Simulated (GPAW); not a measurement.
**Optical spectrum of BN, level by level**

How far do the settings move the optical read-outs of BN? The cell comes from an older database entry, whose edges can differ from later determinations, mostly by under a per cent.

Method: DFT, PBE, plane-wave PAW (GPAW data sets), scalar-relativistic, RPA, optical limit, in GPAW 26.7.0.

The database entry behind the starting cell differs from later determinations by our own check (about 0.3 % short, minor phase), so it need not match the best structure at ambient conditions.

## 1. Set-up

Symmetry: P6_3/mmc, No. 194, hexagonal system. Conventional cell: a = 2.498 Å, b = 2.498 Å, c = 6.636 Å, α = 90.00°, β = 90.00°, γ = 120.00°. Nearest to N lie 3 B at 1.44 Å. Nearest to B lie 3 N at 1.44 Å. Farther neighbours and most contacts between anions are not listed.

Coordinates:

```xyz
4
Lattice="2.4982 0.0000 0.0000 -1.2491 2.1635 0.0000 0.0000 0.0000 6.6357" Properties=species:S:1:pos:R:3 pbc="T T T"
N     1.2491    0.7212    1.6589
N     0.0000    1.4424    4.9768
B     1.2491    0.7212    4.9768
B     0.0000    1.4424    1.6589
```

## 2. Dielectric function, RPA

Transitions between filled and empty bands, summed over the zone, give the optical response, so mesh, band count and broadening shape it.

The induced potential is part of this response.

Input file df.py:

```python
from gpaw.response.df import DielectricFunction

df = DielectricFunction('full.gpw', frequencies={'type': 'nonlinear', 'domega0': 0.03, 'omega2': 8},
                        ecut=70,
                        eta=0.12,
                        nbands=30,
                        txt='df.txt')
for direction in ['x', 'z']:
    df.get_dielectric_function(xc='RPA', direction=direction, filename=f'df_{direction}.csv')
```

Run with:

```
$ OMP_NUM_THREADS=1 python df.py
```

Numbers of over 12 decimals in the logs are rounded to 6 here.

The log of the run:

```text
Using integrator: PointIntegrator
NonLinearFrequencyDescriptor(from 0.000 to 53.918 eV, 475 points)
Nonperiodic BCs:  [False False False]
Using integrator: PointIntegrator
NonLinearFrequencyDescriptor(from 0.000 to 53.918 eV, 475 points)
Nonperiodic BCs:  [False False False]

Calculating chi0 body with:
    Ground state adapter containing:
    Number of spins: 1
    Number of kpoints: 1125
    Number of irreducible kpoints: 119
    Number of completely occupied states: 8
    Number of partially occupied states: 8

    Linear response parametrization:
    q_c: [0.0, 0.0, 0.0]
[...]
Calculating chi0 optical extensions with:
    Ground state adapter containing:
    Number of spins: 1
    Number of kpoints: 1125
    Number of irreducible kpoints: 119
    Number of completely occupied states: 8
    Number of partially occupied states: 8

    Linear response parametrization:
    Number of frequency points: 475
    Planewave cutoff: 70.0
    Number of bands: 30
    Number of planewaves: 51
    Broadening (eta): 0.12
Integrating chi0 head and wings.

Symmetries of q_c:
    Direct symmetries (Uq -> q): 12
    Indirect symmetries (TUq -> q): 0
In total 12 allowed symmetries.

119 groups of equivalent kpoints. 89.422222% reduction.

Integral kind: spectral function wings
```

Wall time 10 s (1 thread of Arm Neoverse V1, shared host); peak memory 0.26 GiB.

Read-outs, printed or worked out from the files:

| Property | Result |
| --- | --- |
| electronic dielectric constant ε∞, mean over x, y and z (by symmetry where fewer were run) | 3.914 |
| main peak of Im epsilon, first axis | 5.900 eV |
| centre of weight of the strongest loss peak in the window | 8.022 eV |

The Im ε has structure finer than the step of the table below, so its rows give means over 0.5 eV, whole bins alone (the curve runs from 0 to 14.0 eV). Peaks (eV: height): E ∥ x 5.92: 11.9; E ∥ z 4.89: 1.18, 10.31: 6.29.

Values under the direct gap are tails of Lorentzian lines. Im ε against photon energy; means over each step:

```tsv
photon energy (eV)	E ∥ x	E ∥ z
0.5	0.00850	0.00195
1.0	0.0178	0.00404
1.5	0.0289	0.00645
2.0	0.0433	0.00945
2.5	0.0640	0.0136
3.0	0.0972	0.0200
3.5	0.160	0.0321
4.0	0.323	0.0657
4.5	1.56	0.378
5.0	5.33	1.05
5.5	8.25	1.03
6.0	9.48	0.740
6.5	4.98	0.532
7.0	3.05	0.497
7.5	2.41	0.388
8.0	1.28	0.327
8.5	1.27	0.375
9.0	1.02	0.559
9.5	0.661	1.77
10.0	0.724	3.69
10.5	0.702	4.39
11.0	0.724	2.80
11.5	0.820	2.28
12.0	0.836	2.19
12.5	1.02	1.36
13.0	3.11	1.27
13.5	6.08	1.18
```

## 3. ALDA kernel with scissors of 2 eV

The adiabatic LDA kernel adds short-range exchange and correlation to the response; in crystals it binds no excitons.

This step: DFT, PBE, plane-wave PAW (GPAW data sets), scalar-relativistic, linear-response TDDFT with the ALDA kernel, optical limit (GPAW 26.7.0).

df.py: that of step 2 with these lines changed.

```diff
@@ -6,4 +6,5 @@
                         nbands=30,
+                        eshift=2,
                         txt='df.txt')
 for direction in ['x', 'z']:
-    df.get_dielectric_function(xc='RPA', direction=direction, filename=f'df_{direction}.csv')
+    df.get_dielectric_function(xc='ALDA', direction=direction, filename=f'df_{direction}.csv')
```

Run with:

```
$ OMP_NUM_THREADS=1 python df.py
```

The log of the run:

```text
Using integrator: PointIntegrator
NonLinearFrequencyDescriptor(from 0.000 to 53.918 eV, 475 points)
Nonperiodic BCs:  [False False False]
Using integrator: PointIntegrator
NonLinearFrequencyDescriptor(from 0.000 to 53.918 eV, 475 points)
Nonperiodic BCs:  [False False False]

Calculating chi0 body with:
    Ground state adapter containing:
    Number of spins: 1
    Number of kpoints: 1125
    Number of irreducible kpoints: 119
    Number of completely occupied states: 8
    Number of partially occupied states: 8

    Linear response parametrization:
    q_c: [0.0, 0.0, 0.0]
[...]
Calculating chi0 optical extensions with:
    Ground state adapter containing:
    Number of spins: 1
    Number of kpoints: 1125
    Number of irreducible kpoints: 119
    Number of completely occupied states: 8
    Number of partially occupied states: 8

    Linear response parametrization:
    Number of frequency points: 475
    Planewave cutoff: 70.0
    Number of bands: 30
    Number of planewaves: 51
    Broadening (eta): 0.12
Integrating chi0 head and wings.

Symmetries of q_c:
    Direct symmetries (Uq -> q): 12
    Indirect symmetries (TUq -> q): 0
In total 12 allowed symmetries.

119 groups of equivalent kpoints. 89.422222% reduction.

Integral kind: spectral function wings
```

Run time: 13 s. Hardware: 1 thread; peak memory 0.38 GiB.

Read-outs, printed or worked out from the files:

| Property | Result |
| --- | --- |
| electronic dielectric constant ε∞, mean over x, y and z (by symmetry where fewer were run) | 3.466 |
| main peak of Im epsilon, first axis | 7.871 eV |
| centre of weight of the strongest loss peak in the window | 10.15 eV |

The runs together, line E ∥ x. The Im ε, E ∥ x by photon energy; read off at these points:

```tsv
photon energy (eV)	base run	ALDA kernel with scissors of 2 eV
0.00	0	0
0.50	0.00847	0.00384
1.00	0.0177	0.00785
1.50	0.0287	0.0122
2.00	0.0431	0.0173
2.50	0.0635	0.0233
3.00	0.0961	0.0309
3.50	0.157	0.0409
4.00	0.307	0.0549
4.50	1.17	0.0759
5.00	5.07	0.111
5.50	7.15	0.177
5.92	11.8	0.303
6.00	10.4	0.345
6.50	5.05	1.36
7.00	2.84	5.82
7.50	2.79	7.92
7.85	1.29	12.1
8.00	1.23	10.2
8.50	1.27	5.05
9.00	1.07	2.77
9.50	0.634	2.71
10.00	0.728	1.21
10.50	0.691	1.26
11.00	0.762	1.03
11.50	0.826	0.633
12.00	0.787	0.719
12.50	0.870	0.676
13.00	3.06	0.772
13.50	6.08	0.823
```

ε∞ goes from 3.91 to 3.47, the main peak goes from 5.90 to 7.87 eV and the centre of weight of the strongest loss peak goes from 8.02 to 10.2 eV, at 1.3 times the base run's time. Kernel and scissors change together here, so their effects are mixed.

## 4. Outcome

| Property | Result |
| --- | --- |
| electronic dielectric constant ε∞, mean over x, y and z (by symmetry where fewer were run) (RPA) | 3.91 |
| main peak of Im epsilon, first axis | 5.90 eV |
| centre of weight of the strongest loss peak in the window, first axis | 8.02 eV |

ε∞ moves in “ALDA kernel with scissors of 2 eV” (-11 %). Local fields change the static value along x from 4.83 to 4.60 (-5 %). In the base spectrum excitons and phonon-assisted transitions are missing; PBE gaps are as a rule too small, which pulls the onset down and ε∞ up. The sum runs over mesh points, so small or evenly spaced maxima can still be ripples of the mesh.

[Machine, clock and banner lines and Python warnings are left out of the logs.]

[Logs are printed without paths, hosts, clocks, repeated set-up lines and the standing remarks that a program may print on its own settings, such as how far it seeks lower states.]

[Hosts, paths, dates, database ids (printed as entryN), source tags and the programs' standing remarks are cut or masked in the printed files.]
